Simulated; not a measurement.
# SiC (F-43m): Li_i (void), q = 0, part 2 of 2

Aim: the structure, spin and electronic states of Li_i (void) in SiC (F-43m) with charge 0. The model is a cell of 54 host atoms with 1 Li put in.

Plane-wave PAW DFT, r2SCAN; relaxation and single points of a defect supercell.

So far: Set-up; Relaxation, r2SCAN.

## Step 3: Levels and charges at this geometry

Level of this step: plane-wave PAW DFT, r2SCAN; single point of a neutral defect supercell on the structure relaxed with r2SCAN; PAW set soft_1.

This run also reports how far each state near the gap is spread, and the spin density at the nuclei.

Contents of q0_M1.point/input.yaml:

```yaml
crystal:
  checkpoint: "../q0_M1.relax.run"
  host: checkpoint
basis:
  ecutwfc: 500
  xc_grid: 2
hamiltonian:
  xc: r2scan
  pseudopotentials: { kind: paw, paw: { folder: soft_1 } }
kpoints:
  mp_grid: { grid: [2, 2, 2], shift: [0.5, 0.5, 0.5] }
magnetization:
  spin_polarized: true
  initial_magnetization: 1
  spin_locking: { lock_magnetization: hard }
scf:
  occupations: { method: fixed }
  max_iter: 60
output:
  forces: true
  eigenvalues: true
  charged_corrections:
    epsilon: 7.06
    static_epsilon: 10.43
    defect_position: [0.25, 0.25, 0.916667]
  eigenstates: { localisation: true }
  populations: true
  efg: {}
  band_densities: [{ bands: [v1, v1] }, { bands: [c1, c1] }]
  write_density: true
  write_potential: true
  volumetric_format: npy
checkpoint:
  read: "../q0_M1.relax.run"
  write: "../q0_M1.point.run"
  compress: false
  write_wavefunctions: false
  write_every: 100000
```

The run is started by

```console
dft run input.yaml --threads 4 --pin off --max-ram 7536MiB --backend cpu --events-out ev --progress --plain --runs-dir out
```

Numbers of over 12 decimals in the logs are rounded to 6 here.

The log of the run:

```text
[...]
crystal.checkpoint: the structure is that of <dir>, a `relax` run, at its step 6: its result, under r2scan at a charge of 0 e; 55 atoms read, 0 with a starting moment; crystal.structure_sha256 for this input is
[...]
Crystal: 55 atoms, lattice volume = 558.142 Å³
Basis set: ecut = 500 eV, 14163 PW (Γ), exchange–correlation on 144×144×144 points (8 copies of the dense FFT grid, shifted against one another)
Bands: 165, of which v1, the nominal top of the filled ones, is band 110 counted from 1 (109 counted from 0)
Symmetry: 1 space group operations
[...]
k-points: 4 of 8 (time reversal used)
[...]
Stability of the state it starts from, as read at its close in the collinear treatment: not read, because the mixer in use, unlike msr1, does not test its closes by its own steps (another_mixer); its run was given moments
Starting moments: Σ|m| = 1 μB on 55 of 55 sites; this step starts from the density that it was given
[...]
SCF iter   1: F=—  HF=-24267.380382 eV  |F-HF|=—  |Δ(HF+E_count)|=         —  Δρ=2.71e-7 (↑2.63e-7 ↓2.71e-7)  dr2=1.33e-9  dr2_τ=4.67e-12  dr2_m=1.25e-12  M=1.000 μB ∫|m|=1.036 μB  β_m=1.20  ethr=1.99e-12  ⟨swp⟩=3.5  Hψ=3082  notcnv=0
[...]
SCF iter   2: F=-24267.380382 eV  HF=-24267.380382 eV  |F-HF|=2.26e-10  |Δ(HF+E_count)|=  1.67e-10  Δρ=2.00e-7 (↑2.00e-7 ↓2.00e-7)  dr2=7.23e-10  dr2_τ=2.51e-12  dr2_m=6.27e-14  M=1.000 μB ∫|m|=1.036 μB  ethr=1.00e-12  ⟨swp⟩=6.0  Hψ=5173  notcnv=0
SCF 1 converged in 2 iterations: F = -24267.380382 eV  dr2 = 7.23e-10
[...]
this state was not tested for a lower state beside it, because the mixer in use, unlike msr1, does not test its closes by its own steps (another_mixer; see scf.mixing.algorithm and scf.lower_state_search)
SCF converged after 2 iterations
Magnetization: 1.0000 μB (110.0000 up, 109.0000 down)
Absolute magnetization: 1.0404 μB (∫|ρ↑−ρ↓|, with the PAW one-centre terms)
[...]
Per-site moments (μB) at R_I (Å): [(0.00433589, 0.775829), (0.00217749, 0.783203), (0.00435892, 0.776514), [... 52 left out ...]
Free energy (F): -24267.380382 eV
[...]
Internal energy: -24267.380382 eV  (E = F + TS)
E sigma→0 (E₀):  -24267.380382 eV
Fermi energy:    11.901651 (↑ 12.091408, ↓ 9.358402) eV
[...]
--- Forces (eV/Å), atoms counted from 1 ---
  atom   1  Si    -0.00051717    -0.00065405    -0.00128915
  atom   2  C     -0.00035847     0.00000589     0.00171022
  [... 4 atoms left out ...]
  atom   7  Si    -0.00415928     0.00293137    -0.00480351
  atom   8  C      0.00065064    -0.00237631     0.00029996
  [... 3 atoms left out ...]
  atom  12  C     -0.00018610     0.00041362     0.00052710
  [... 6 atoms left out ...]
  atom  19  Si    -0.00168537     0.00073436     0.00273454
  atom  20  C      0.00105188    -0.00305997    -0.00077518
  [... 3 atoms left out ...]
  atom  24  C      0.00141266    -0.00093802    -0.00000252
  atom  25  Si    -0.00673185     0.00481257    -0.00190129
  [... 3 atoms left out ...]
  atom  29  Si     0.00319800    -0.00454228    -0.00273523
  atom  30  C     -0.00057747     0.00007285    -0.00296125
  [... 24 atoms left out ...]
  atom  55  Li     0.00030806     0.00223605     0.00950869
  max |Σ_I F_I| component: 4.06e-3 eV/Å
--- PAW observables at the nuclei: V_zz in 10²¹ V/m², potentials from the cell's mean, atoms counted from 1 ---
  [... 12 lines on atoms farther from the defect left out ...]
  atom   7  Si V_zz =    -4.209780   η = 0.0341   by run symmetry: allowed
            electrostatic potential = -1361.465376 V   contact ρ = 12851.202846 e/Å³   contact ρ_s (e/Å³): all electrons +0.053581, valence +0.049791
  atom   8  C  V_zz =    +0.476320   η = 0.5662   by run symmetry: allowed
[...]
atom  12  C  V_zz =    +0.447952   η = 0.5419   by run symmetry: allowed
[...]
atom  19  Si V_zz =    -4.210104   η = 0.0312   by run symmetry: allowed
[...]
atom  20  C  V_zz =    +0.477069   η = 0.5697   by run symmetry: allowed
[...]
atom  24  C  V_zz =    +0.447849   η = 0.5388   by run symmetry: allowed
[...]
atom  25  Si V_zz =    -4.093601   η = 0.0025   by run symmetry: allowed
[...]
atom  29  Si V_zz =    -4.199611   η = 0.0314   by run symmetry: allowed
[...]
atom  30  C  V_zz =    +0.474943   η = 0.5715   by run symmetry: allowed
[...]
atom  55  Li V_zz =    -0.001436   η = 0.6149   by run symmetry: allowed
[...]
--- Band table (eV; the first three rows and the last of 8) ---
[...]
[... further k-points left out ...]
--- Löwdin populations: 55 sites ---
  site symbol       q [e]    m [muB]
     0     Si      2.9620     0.0239
     1      C      4.9789     0.0081
  [... 4 atoms left out ...]
     6     Si      3.0552     0.0315
     7      C      4.9782     0.0069
  [... 3 atoms left out ...]
    11      C      4.9789     0.0083
  [... 6 atoms left out ...]
    18     Si      3.0553     0.0313
    19      C      4.9783     0.0072
  [... 3 atoms left out ...]
    23      C      4.9788     0.0080
    24     Si      3.0537     0.0300
  [... 3 atoms left out ...]
    28     Si      3.0551     0.0314
    29      C      4.9780     0.0069
  [... 24 atoms left out ...]
    54     Li      2.1278     0.0016
  spilling = 0.010725 (of n_electrons = 219.000000)
--- Band densities, each state counted as filled ---
  window                                       electrons  max residual (eV)  cut levels
  bands: [v1, v1]                    1.000000 + 1.000000             4.4e-6           0
  bands: [c1, c1]                    1.000000 + 1.000000             1.8e-5           0
```

Elapsed: 60 s, on 4 threads of Arm Neoverse V1, shared host; peak memory 2.7 GiB; 3.8 min of CPU time.

States next to the filling edge at the first k-point, on the run's own zero (eigenstates.tsv). The participation number counts the atoms that a state is spread over, of 55; bands count from 0.

```tsv
spin	band	energy (eV)	occupation	participation	largest share on	share
down	103	8.616	1.00	36.8	C22	0.04
down	104	8.721	1.00	38.9	C6	0.05
down	105	8.823	1.00	42.1	C6	0.04
down	106	8.823	1.00	42.1	C6	0.04
down	107	9.358	1.00	39.5	C4	0.04
down	108	9.358	1.00	39.5	C18	0.04
down	109	12.232	0.00	49.7	Si7	0.03
down	110	12.243	0.00	49.9	Si19	0.03
down	111	12.496	0.00	48.9	Si27	0.03
down	112	12.989	0.00	47.5	Si19	0.04
down	113	13.004	0.00	48.6	Si7	0.03
up	104	8.703	1.00	38.8	C6	0.05
up	105	8.815	1.00	42.2	C6	0.04
up	106	8.815	1.00	42.2	C6	0.04
up	107	9.349	1.00	39.5	C4	0.04
up	108	9.349	1.00	39.5	C18	0.04
up	109	12.091	1.00	49.6	Si7	0.03
up	110	12.145	0.00	49.8	Si19	0.03
up	111	12.400	0.00	48.9	Si31	0.03
up	112	12.866	0.00	46.7	Si19	0.04
up	113	12.921	0.00	48.6	Si7	0.03
up	114	13.034	0.00	47.2	Si1	0.03
```

Valence electrons by atom (Löwdin), nearest atoms first, with the excess over far atoms of the same element, which can also hold differences between inequivalent host sites (the log counts sites from 0):

```tsv
atom	distance from the centre (Å)	electrons	excess
Li55	0.01	2.128	-
Si25	2.02	3.054	0.107
Si29	2.02	3.055	0.109
Si7	2.03	3.055	0.109
Si19	2.03	3.055	0.109
C30	2.16	4.978	0.003
C12	2.16	4.979	0.004
C8	2.16	4.978	0.003
```

The atoms' spheres hold 0.17 of the 1 μB, none over 0.01 μB.

Isotropic hyperfine couplings from the contact spin densities (Fermi contact term with core polarisation, no dipolar part), the largest:

```tsv
atom	isotope	distance from the centre (Å)	contact spin density (e/Å³)	A (MHz)
C48	13C	4.87	0.192	32.0
C14	13C	4.87	0.192	32.0
C22	13C	4.87	0.192	31.9
C12	13C	2.16	0.153	25.5
C2	13C	2.16	0.151	25.2
C24	13C	2.16	0.150	25.1
C20	13C	2.16	0.146	24.2
C30	13C	2.16	0.143	23.8
C8	13C	2.16	0.143	23.8
C40	13C	4.87	0.130	21.6
```

Spin density in the ac plane at fractional y = 0.250, through the centre, with atoms of Li within 0.45 Å of it.

Ten even steps from '_' (-0.03 × 1e-2 e/Å³) to '@' (1.05 × 1e-2 e/Å³), each cell a mean:
```
==....::..__....::::::==**##******==::..--==++**####
==::........::........::==******++==--..::--++******
==::............__......::--++++++--::..__::--++++++
--..______..........______..--====--..______..--====
--..________..::::..________..::----..________..--==
::__________....::..__________..::::..__________..::
____..::::::::::..____..::::::::::..____........::..
..__::==========--__..==++++++****--....::::::--====
--..--++**********--..++%%%%%%%%%%**--..::--====++++
==::..--++********==::==##@@@@@@%%**==....--====++++
--::__..--==++++++--::..==##%%@@%%**--..__..--==++++
--..____..::==++==--..__..--++####++--..____::--++++
--..______..::----::..______::++**++::________::==++
--..________....::..________..::----..________..::--
..____......::....______......::....______..........
..__::--------==--..__::::----====::....::::::::--::
::..::==++++++++++--..::--====++++++--::--==----====
--....--++******++--....--==++++++++--..::--========
--..__..--++****++--....::--++++++==--..__::--======
--..____..--++****==..____::--++**++::..____::==++==
--..______..--++++--..______::==**++--..____..::====
::..________..::--::..________::--==::______....::::
____..______......____::::::::::::..____....::----..
..__......__..::::....==++++======::__..::--==++**==
```
Columns run along a (9.2 Å), rows up along c (9.2 Å). Atoms in or near the plane, at fractional coordinates: Li at (0.25, 0.92).

Valence density in the ac plane at fractional y = 0.250, through the centre, with atoms of Li within 0.45 Å of it. It is the smooth field of the valence electrons, not physical close to the nuclei.

Ten steps, logarithmic in the rise over the least value, from '0' (0.1 e/Å³) to '9' (7.4 e/Å³), each cell a mean:
```
33332674233321001233320012
22222798422221000122210001
11221488512211000012211000
11111134311111111111111111
22111122222111122221111122
33211123333211223332211223
43321123443321123443211223
44321112344321113343311123
33321001233321001233320012
22221000123221000122210001
11221000012221000012211000
11111111111111111111111111
22111122222111122221111122
33211123333211223332211223
43321123343321123443211223
44321112344321112343311123
33321001233321001233320012
22221000122221000122210000
11221000011211000012211000
11111111111111111111111111
22111122222111122221111222
33211123333211223332211233
44321123443321123443211233
44321112344321113343311123
```
Columns run along a (9.2 Å), rows up along c (9.2 Å). Atoms in or near the plane, at fractional coordinates: Li at (0.25, 0.92).

Electrostatic potential energy in the ac plane at fractional y = 0.250, through the centre, with atoms of Li within 0.45 Å of it. With pseudopotentials it is smooth inside the atoms' cores, unlike the true potential.

Ten even steps from '_' (-20 eV) to '@' (12 eV), each cell a mean:
```
++==**##**::..==##**==++##%%@@@@%%**--::++%%@@@@@@##
%%%%%%%%**..____++%%%%%%%%@@@@@@@@%%######%%@@@@@@@@
@@@@@@@@%%++____--%%@@@@@@@@@@@@@@@@@@@@@@@@@@@@@@@@
@@@@@@@@@@%%**==++%%@@@@@@@@@@@@@@@@@@@@@@@@@@@@@@@@
%%@@@@@@@@@@%%####%%@@@@@@@@@@%%####%%@@@@@@@@@@%%##
--**%%@@@@@@%%##****##@@@@@@@@##++--++##@@@@@@@@##==
__..++%%@@@@%%**--..==##@@@@@@%%==____==%%@@@@@@##::
____::##@@@@@@##--____++%%@@@@%%**..__..**%%@@@@%%==
==::--##%%@@@@%%**--..==##%%@@@@%%**----**%%@@@@@@##
%%####%%%%@@@@@@%%##****##%%@@@@@@%%######%%@@@@@@@@
@@@@@@@@@@@@@@@@@@@@%%%%%%@@@@@@@@@@@@@@@@@@@@@@@@@@
@@@@@@@@@@@@@@@@@@@@@@@@@@@@@@@@@@@@@@@@@@@@@@@@@@@@
##%%@@@@@@@@%%####%%@@@@@@@@@@%%####%%@@@@@@@@@@%%##
--**%%@@@@@@%%**--==##@@@@@@@@##++--++##@@@@@@@@##==
__..++%%@@@@%%++..__::##@@@@@@%%==____--##@@@@@@##::
____::##@@@@@@##--____==%%@@@@%%**..__..**%%@@@@%%==
==::==##%%@@@@%%**==::++##@@@@@@%%**----**%%@@@@@@##
%%####%%%%@@@@@@%%%%####%%@@@@@@@@%%######%%@@@@@@@@
@@@@@@@@@@@@@@@@@@@@@@@@@@@@@@@@@@@@@@@@@@@@@@@@@@@@
@@@@@@@@@@@@@@@@%%@@@@@@@@@@@@@@@@@@@@@@@@@@@@@@%%@@
%%@@@@@@@@@@@@%%####%%@@@@@@@@%%####%%@@@@@@@@%%####
==##%%@@@@@@%%##==--**%%@@@@@@##++--++##@@@@@@%%**--
__--##%%@@@@%%##--__..**%%@@@@%%--____==##@@@@%%**..
....++##########++..__==##@@@@%%**..__..**%%@@@@##==
```
Columns run along a (9.2 Å; values clipped at the 3rd and 97th percentile), rows up along c (9.2 Å). Atoms in or near the plane, at fractional coordinates: Li at (0.25, 0.92).

From the caveats of place-levels on the r2SCAN run of this state at a 2×2×2 shifted mesh, each cut to its opening words:

- charge 0 (1 μB): a band-filling correction moves a carrier to the host's band edge, which changes its energy by -0.316 eV
- charge 0 (1 μB): its alignment with the host at atomic sites is doubtful: the mean over the far sites moves by -0.1437 eV from their farther parts to their nearer, more than [...]
- charge 0 (1 μB): flagged: stability check not made

## Step 4: Results

- charge: 0
- total moment: 1.00 μB, locked in the input
- energy gained in the first finished relaxation of this state as set up: 3.07 eV, from the start as set up
- largest displacement from the places given at the start: 0.14 Å
- neighbours of Li55: Si 2.03, Si 2.03, Si 2.03, Si 2.03, C 2.16, C 2.16, C 2.16, C 2.16, C 2.16, C 2.16 Å
- states at the filling edge: highest filled above lowest empty

At charge 0 the cell relaxes by 3.07 eV from its start (a figure that depends in part on that start) in its first finished relaxation; after the last one (r2SCAN) atoms stand up to 0.14 Å from the places given at the start. place-levels (r2SCAN) holds charge 0 at 1 μB, and puts (+1/0) at 1.76 eV (with band filling) above the valence top, with a gap of 1.71 eV. The energy fell by 3.070 eV from the randomly displaced start; against the sites as typed, Si19 ends farthest off, by 0.14 Å, once the mean shift is taken out. Under r2SCAN at a 2×2×2 shifted mesh, the highest filled level lies above the lowest empty one, over k-points or spin channels, which fixed occupations don't describe. Under r2SCAN at a 2×2×2 shifted mesh, the place-levels run that reads this state adds a band-filling term of -0.32 eV, which it does where it finds carriers beyond a band edge of the host. Under r2SCAN the spin or a carrier reads as spread out; as far as it is, those hyperfine couplings shrink as the cell grows and aren't those of a centre alone. Limits: r2SCAN makes the gap too small and tends to spread out bound carriers.

[Logs are printed without paths, hosts, clocks, repeated set-up lines and the standing remarks that a program may print on its own settings, such as how far it seeks lower states.]

[Hosts, paths, dates, database ids (printed as entryN), source tags and the programs' standing remarks are cut or masked in the printed files.]

[A defect's name tells the site on which it was built; relaxed atoms can leave that site.]

[For some hosts the program warned that the k-mesh of the response run may be too coarse for force constants and the static dielectric constant; such warnings are not shown here.]
